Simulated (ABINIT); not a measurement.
# SnS2 (Berndtite-2T): G0W0 with ABINIT, start to end

How does a plane-wave GW calculation on SnS2 (Berndtite-2T) run from the first input to the gap?

Method: PBE and many-body steps on it, plane waves, in ABINIT 10.8.3.

Most raw output is cut from this account.

The database entry behind the starting cell differs from later determinations by our own check (c about 0.5 % short), so it need not match the best structure at ambient conditions.

**1. Starting point**

The structure is trigonal, space group P-3m1 (No. 164). Conventional cell: a = 3.639 Å, b = 3.639 Å, c = 5.868 Å, α = 90.00°, β = 90.00°, γ = 120.00°. Nearest to Sn lie 6 S at 2.56 Å. S has 3 Sn at 2.56 Å nearest. Farther neighbours and most contacts between anions are not listed.

The cell and positions come from the Crystallography Open Database and are kept as given unless a step says otherwise.

**2. Ground state**

This step: ABINIT 10.8.3; DFT, PBE, plane waves, norm-conserving pseudopotentials.

The ground-state density comes first.

Contents of run.abi:

```
acell 3*1.0 Angstrom
rprim 
  3.639000000016 -0.000000000004 0.000000000000
  -1.819500000005 3.151466444388 0.000000000000
  0.000000000000 0.000000000000 5.868000000000
ntypat 2
znucl 50 16
natom 3
typat 1 2 2
xred 
  0.000000000000 0.000000000000 0.000000000000
  0.333333333333 0.666666666667 0.250000000000
  0.666666666667 0.333333333333 0.750000000000
pp_dirpath "pseudos"
pseudos "Sn.upf, S.upf"
ecut 38
ngkpt 6 6 4
nshiftk 1
shiftk 0 0 0
kptopt 1
chksymbreak 0
nband 22
occopt 1
tolvrs 1e-10
nstep 60
prtwf 0
optforces 0
optstress 0
indata_prefix "in"
outdata_prefix "out"
tmpdata_prefix "tmp"
```

Run with:

```sh
$ OMP_NUM_THREADS=1 mpirun -n 8 abinit run.abi > log
```

Run time: 14 s. Hardware: 8 MPI ranks of AMD EPYC 7B13 (Zen 3), shared host; peak memory 0.72 GiB.

This step gave:

```
total energy               : -6628.9266 eV
gap                        : 1.461 eV
k of the valence top       : 0, 0, 0
k of the conduction bottom : 0.5, 0, 0.25
least direct gap           : 1.946 eV
```

The gap is indirect, with the least direct gap 0.49 eV higher.

**3. Bands along the symmetry lines**

The cheap functional maps the bands first; the places of the edges decide which points the dearer methods must see.

Contents of run.abi:

```
acell 3*1.0 Angstrom
rprim 
  3.639000000016 -0.000000000004 0.000000000000
  -1.819500000005 3.151466444388 0.000000000000
  0.000000000000 0.000000000000 5.868000000000
ntypat 2
znucl 50 16
natom 3
typat 1 2 2
xred 
  0.000000000000 0.000000000000 0.000000000000
  0.333333333333 0.666666666667 0.250000000000
  0.666666666667 0.333333333333 0.750000000000
pp_dirpath "pseudos"
pseudos "Sn.upf, S.upf"
ecut 38
iscf -2
irdden 1
kptopt 0
nkpt 75
kpt 
  0.00000000 0.00000000 0.00000000
  0.06250000 0.00000000 0.00000000
  0.12500000 0.00000000 0.00000000
  0.18750000 0.00000000 0.00000000
  0.25000000 0.00000000 0.00000000
  0.31250000 0.00000000 0.00000000
  0.37500000 0.00000000 0.00000000
  0.43750000 0.00000000 0.00000000
  0.50000000 0.00000000 0.00000000
  0.47916667 0.04166667 0.00000000
  0.45833333 0.08333333 0.00000000
  0.43750000 0.12500000 0.00000000
  0.41666666 0.16666666 0.00000000
  0.39583333 0.20833333 0.00000000
  0.37500000 0.25000000 0.00000000
  0.35416666 0.29166666 0.00000000
  0.33333333 0.33333333 0.00000000
  0.29166666 0.29166666 0.00000000
  0.25000000 0.25000000 0.00000000
  0.20833333 0.20833333 0.00000000
  0.16666666 0.16666666 0.00000000
  0.12500000 0.12500000 0.00000000
  0.08333333 0.08333333 0.00000000
  0.04166667 0.04166667 0.00000000
  0.00000000 0.00000000 0.00000000
  0.00000000 0.00000000 0.06250000
  0.00000000 0.00000000 0.12500000
  0.00000000 0.00000000 0.18750000
  0.00000000 0.00000000 0.25000000
  0.00000000 0.00000000 0.31250000
  0.00000000 0.00000000 0.37500000
  0.00000000 0.00000000 0.43750000
  0.00000000 0.00000000 0.50000000
  0.06250000 0.00000000 0.50000000
  0.12500000 0.00000000 0.50000000
  0.18750000 0.00000000 0.50000000
  0.25000000 0.00000000 0.50000000
  0.31250000 0.00000000 0.50000000
  0.37500000 0.00000000 0.50000000
  0.43750000 0.00000000 0.50000000
  0.50000000 0.00000000 0.50000000
  0.47916667 0.04166667 0.50000000
  0.45833333 0.08333333 0.50000000
  0.43750000 0.12500000 0.50000000
  0.41666666 0.16666666 0.50000000
  0.39583333 0.20833333 0.50000000
  0.37500000 0.25000000 0.50000000
  0.35416666 0.29166666 0.50000000
  0.33333333 0.33333333 0.50000000
  0.29166666 0.29166666 0.50000000
  0.25000000 0.25000000 0.50000000
  0.20833333 0.20833333 0.50000000
  0.16666666 0.16666666 0.50000000
  0.12500000 0.12500000 0.50000000
  0.08333333 0.08333333 0.50000000
  0.04166667 0.04166667 0.50000000
  0.00000000 0.00000000 0.50000000
  0.50000000 0.00000000 0.50000000
  0.50000000 0.00000000 0.43750000
  0.50000000 0.00000000 0.37500000
  0.50000000 0.00000000 0.31250000
  0.50000000 0.00000000 0.25000000
  0.50000000 0.00000000 0.18750000
  0.50000000 0.00000000 0.12500000
  0.50000000 0.00000000 0.06250000
  0.50000000 0.00000000 0.00000000
  0.33333333 0.33333333 0.50000000
  0.33333333 0.33333333 0.43750000
  0.33333333 0.33333333 0.37500000
  0.33333333 0.33333333 0.31250000
  0.33333333 0.33333333 0.25000000
  0.33333333 0.33333333 0.18750000
  0.33333333 0.33333333 0.12500000
  0.33333333 0.33333333 0.06250000
  0.33333333 0.33333333 0.00000000
istwfk *1
nband 24
nbdbuf 2
tolwfr 1e-08
nstep 40
prtwf 0
prtvol 0
indata_prefix "in"
outdata_prefix "out"
tmpdata_prefix "tmp"
```

Elapsed: 20 s, on 8 MPI ranks; peak memory 0.71 GiB; 2.6 min of CPU time.

This step gave:

- gap: 1.418 eV
- k of the valence top: 0.0417, 0.0417, 0
- k of the conduction bottom: 0.5, 0, 0.3125
- least direct gap: 1.946 eV

The gap is 1.418 eV, −0.043 eV from the run before at this level.

Electronic bands along the path, in eV, zero at the top of the highest filled band:

| point | band 14 | band 15 | band 16 | band 17 | band 18 | band 19 | band 20 | band 21 |
| --- | --- | --- | --- | --- | --- | --- | --- | --- |
| Γ | -0.67 | -0.39 | -0.39 | -0.01 | 1.96 | 3.65 | 5.43 | 5.43 |
| halfway | -2.21 | -1.90 | -0.20 | -0.17 | 2.61 | 4.70 | 6.16 | 6.31 |
| M | -2.78 | -2.59 | -1.06 | -0.32 | 1.71 | 4.47 | 5.91 | 6.11 |
| halfway | -3.22 | -2.74 | -1.21 | -1.11 | 2.10 | 5.81 | 6.07 | 6.77 |
| K | -3.61 | -3.26 | -1.44 | -1.44 | 2.03 | 6.98 | 6.98 | 7.74 |
| halfway | -3.33 | -1.31 | -1.19 | -0.17 | 2.78 | 5.72 | 5.78 | 6.45 |
| Γ | -0.67 | -0.39 | -0.39 | -0.01 | 1.96 | 3.65 | 5.43 | 5.43 |
| halfway | -0.72 | -0.72 | -0.32 | -0.32 | 2.65 | 3.69 | 5.29 | 5.29 |
| A | -0.75 | -0.75 | -0.25 | -0.25 | 3.12 | 3.73 | 5.16 | 5.16 |
| halfway | -1.75 | -1.64 | -1.34 | -0.42 | 2.35 | 5.14 | 6.28 | 6.41 |
| L | -2.43 | -1.84 | -0.76 | -0.67 | 1.49 | 4.69 | 5.53 | 6.35 |
| halfway | -3.48 | -2.62 | -0.59 | -0.41 | 2.37 | 5.20 | 5.92 | 6.28 |
| H | -4.13 | -3.64 | -0.37 | -0.37 | 3.07 | 5.36 | 5.36 | 7.09 |
| halfway | -2.65 | -1.77 | -0.88 | -0.78 | 2.77 | 5.35 | 6.35 | 6.43 |
| A | -0.75 | -0.75 | -0.25 | -0.25 | 3.12 | 3.73 | 5.16 | 5.16 |
| jump to L | -2.43 | -1.84 | -0.76 | -0.67 | 1.49 | 4.69 | 5.53 | 6.35 |
| halfway | -2.52 | -2.39 | -0.74 | -0.49 | 1.45 | 4.56 | 6.23 | 6.50 |
| M | -2.78 | -2.59 | -1.06 | -0.32 | 1.71 | 4.47 | 5.91 | 6.11 |
| jump to H | -4.13 | -3.64 | -0.37 | -0.37 | 3.07 | 5.36 | 5.36 | 7.09 |
| halfway | -3.90 | -3.45 | -0.89 | -0.89 | 2.52 | 6.10 | 6.10 | 7.43 |
| K | -3.61 | -3.26 | -1.44 | -1.44 | 2.03 | 6.98 | 6.98 | 7.74 |

**4. Empty states on the mesh, 3×3×4 mesh, 155 bands**

The sums over transitions need many empty states on a uniform mesh; this step solves for them.

Contents of run.abi:

```
acell 3*1.0 Angstrom
rprim 
  3.639000000016 -0.000000000004 0.000000000000
  -1.819500000005 3.151466444388 0.000000000000
  0.000000000000 0.000000000000 5.868000000000
ntypat 2
znucl 50 16
natom 3
typat 1 2 2
xred 
  0.000000000000 0.000000000000 0.000000000000
  0.333333333333 0.666666666667 0.250000000000
  0.666666666667 0.333333333333 0.750000000000
pp_dirpath "pseudos"
pseudos "Sn.upf, S.upf"
ecut 38
ngkpt 3 3 4
nshiftk 1
shiftk 0 0 0
kptopt 1
chksymbreak 0
irdden 1
istwfk *1
nband 155
prtvol 0
optdriver 6
gwr_task "HDIAGO"
paral_kgb 0
occopt 1
indata_prefix "in"
outdata_prefix "out"
tmpdata_prefix "tmp"
```

Elapsed: 2 min, on 8 MPI ranks; peak memory 12 GiB; 16 min of CPU time.

Numbers from this step:

```yaml
gap: 1.733 eV
k_of_the_valence_top: 0, 0, 0
k_of_the_conduction_bottom: -0.3333, 0, 0.25
least_direct_gap: 1.967 eV
k_points_computed: 10
lowest_point_of_the_top_converged_band_above_the_valence_top: 80.1113 eV
```

On this mesh the gap is 1.733 eV. The earlier step found 1.461 eV, so this mesh misses an edge.

**5. Screening, 3×3×4 mesh, 147 bands, screening to 149.7 eV**

The RPA dielectric matrix is built and inverted for each q.

This step: RPA screening on PBE, plane waves, norm-conserving pseudopotentials.

run.abi, as its differences from that of step 4:

```diff
@@ -21,10 +21,11 @@
 chksymbreak 0
-irdden 1
 istwfk *1
-nband 155
-prtvol 0
-optdriver 6
-gwr_task "HDIAGO"
-paral_kgb 0
 occopt 1
+irdwfk 1
+optdriver 3
+nband 147
+ecuteps 5.5
+inclvkb 2
+awtr 1
+symchi 1
 indata_prefix "in"
```

Run time: 35 s. Hardware: 8 MPI ranks; peak memory 2 GiB.

Numbers from this step:

| Item | Value |
| --- | --- |
| ε∞ with local fields, on this mesh, along the program's q direction | 10.85 |
| the same without local fields | 12.62 |
| plasma frequency | 26.39 eV |
| plane waves in the screening matrix | 287 |

Local fields lower ε∞ by 14 %. On a Γ-centred mesh this coarse the value itself is usually too large, while a short band sum pulls it down.

**6. Self-energy, 3×3×4 mesh, 147 bands, screening to 149.7 eV**

The self-energy is evaluated for the states that the input lists, and the levels follow from it, in one-shot runs by the linearised quasiparticle equation.

This step: G0W0 on PBE, plane waves, norm-conserving pseudopotentials.

run.abi, as its differences from that of step 5:

```diff
@@ -24,8 +24,17 @@
 irdwfk 1
-optdriver 3
+optdriver 4
 nband 147
+gwcalctyp 0
+ecutsigx 38
+symsigma 1
+nkptgw 2
+kptgw 
+  0.0000000000 0.0000000000 0.0000000000
+  -0.3333333333 0.0000000000 0.2500000000
+bdgw 
+  15 19
+  16 19
 ecuteps 5.5
-inclvkb 2
-awtr 1
-symchi 1
+irdscr 1
+ppmodel 1
 indata_prefix "in"
```

The job ended after 15 s (8 MPI ranks; peak memory 1.8 GiB).

Numbers from this step:

| Property | Result |
| --- | --- |
| G0W0 gap on the points computed | 2.738 eV |
| starting gap on the mesh | 1.733 eV |
| k of the valence top | 0, 0, 0 |
| k of the conduction bottom | -0.3333, 0, 0.25 |
| Z at the valence top | 0.781 |
| Z at the conduction bottom | 0.804 |
| least direct G0W0 gap on the computed points | 2.981 eV |

The gap on the mesh goes from 1.73 eV to 2.74 eV, a correction of +1.01 eV. The start differs from the 1.46 eV found before because the two sample other k points.

Limits: finite bands, cutoff and mesh; no spin-orbit coupling; coarse k mesh. v1 is the top filled band, c1 the lowest empty one. Levels before and after the correction, in eV, zero at the valence-band top of each column:

|  | conduction bottom | valence top |
| --- | --- | --- |
| Kohn-Sham | 1.73 | 0.00 |
| G0W0 | 2.74 | 0.00 |

|  | level | energy (eV) |
| --- | --- | --- |
| Kohn-Sham | Γ v3-v2 | -0.386 |
| Kohn-Sham | Γ v1 | 0.000 |
| Kohn-Sham | Γ c1 | 1.967 |
| Kohn-Sham | Γ c2 | 3.654 |
| Kohn-Sham | (-0.333 0 0.25) v2 | -0.834 |
| Kohn-Sham | (-0.333 0 0.25) v1 | -0.418 |
| Kohn-Sham | (-0.333 0 0.25) c1 | 1.733 |
| Kohn-Sham | (-0.333 0 0.25) c2 | 4.907 |
| G0W0 | Γ v3-v2 | -0.386 |
| G0W0 | Γ v1 | 0.000 |
| G0W0 | Γ c1 | 2.981 |
| G0W0 | Γ c2 | 4.617 |
| G0W0 | (-0.333 0 0.25) v2 | -0.899 |
| G0W0 | (-0.333 0 0.25) v1 | -0.435 |
| G0W0 | (-0.333 0 0.25) c1 | 2.738 |
| G0W0 | (-0.333 0 0.25) c2 | 5.877 |

**7. Where the time went**

Times are wall times on 8 MPI ranks of AMD EPYC 7B13 (Zen 3), shared host, good to a factor of about two.

| step | time | share | memory (GiB) |
| --- | --- | --- | --- |
| ground state | 14 s | 7 % | 0.72 |
| bands along the symmetry lines | 20 s | 10 % | 0.71 |
| empty states on the mesh | 2 min | 58 % | 12 |
| screening | 35 s | 17 % | 2.0 |
| self-energy | 15 s | 7 % | 1.8 |

**8. Summary of results**

| Quantity | Value |
| --- | --- |
| PBE gap | 1.42 eV, indirect |
| G0W0 gap on the mesh | 2.74 eV |
| G0W0 gap over the zone (rigid shift) | 2.42 eV |
| GW settings | 3×3×4 mesh, 147 bands, screening to 149.7 eV, Godby-Needs plasmon pole |
| known limits | not at the basis limit; no spin-orbit coupling; coarse k mesh |

**Reading.** G0W0 moves the gap on the mesh from 1.73 eV to 2.74 eV (+1.01 eV), with Z of 0.78 and 0.80 at the edges. The mesh misses the band edges by 0.31 eV in all; a rigid shift gives 2.42 eV for the zone. Local fields lower the RPA ε∞ on this mesh from 12.62 to 10.85; a Γ-centred mesh this coarse tends to raise both, most where the direct gap is narrow, while a short band sum lowers them. Only 2 of the mesh's irreducible points were corrected, so a valley elsewhere could overtake. The dearest step here is «empty states on the mesh». Bands and cutoff are finite, so the gap is not at the basis limit. The miss can reach some tenths of an eV and take either sign; the mesh is an error of its own. In the G0W0 run levels were corrected at 2 k points alone, so a gap called «on the mesh» is the least over those, and an edge elsewhere would be missed. A denser mesh or path gives a starting gap of 1.42 eV: the GW mesh misses a band edge, so its gaps are not the fundamental one. The 3×3×4 mesh is coarse for this cell, which bears on the long-range parts of exchange and screening. The many-body steps are scalar-relativistic: spin-orbit coupling is not in them.

[Paths, hosts, dates, memory and timing lines, banners, echoed tables and standing remarks are left out of the program output.]

[Logs are printed without paths, hosts, clocks, repeated set-up lines and the standing remarks that a program may print on its own settings, such as how far it seeks lower states.]

[Runs of the session that timed out or met a known fault of the program may be left out.]

[Hosts, paths, dates, database ids (printed as entryN), source tags and the programs' standing remarks are cut or masked in the printed files.]

[G0W0 gaps are taken among the corrected bands and points alone; a level outside them can change the order at an edge.]

[Where the unnamed code stands beside ABINIT at settings called matched, ABINIT's density can come from a denser mesh and the files from another edition; pairs whose starting gaps differed by over 0.03 eV were left out, so agreement reads better than it is.]
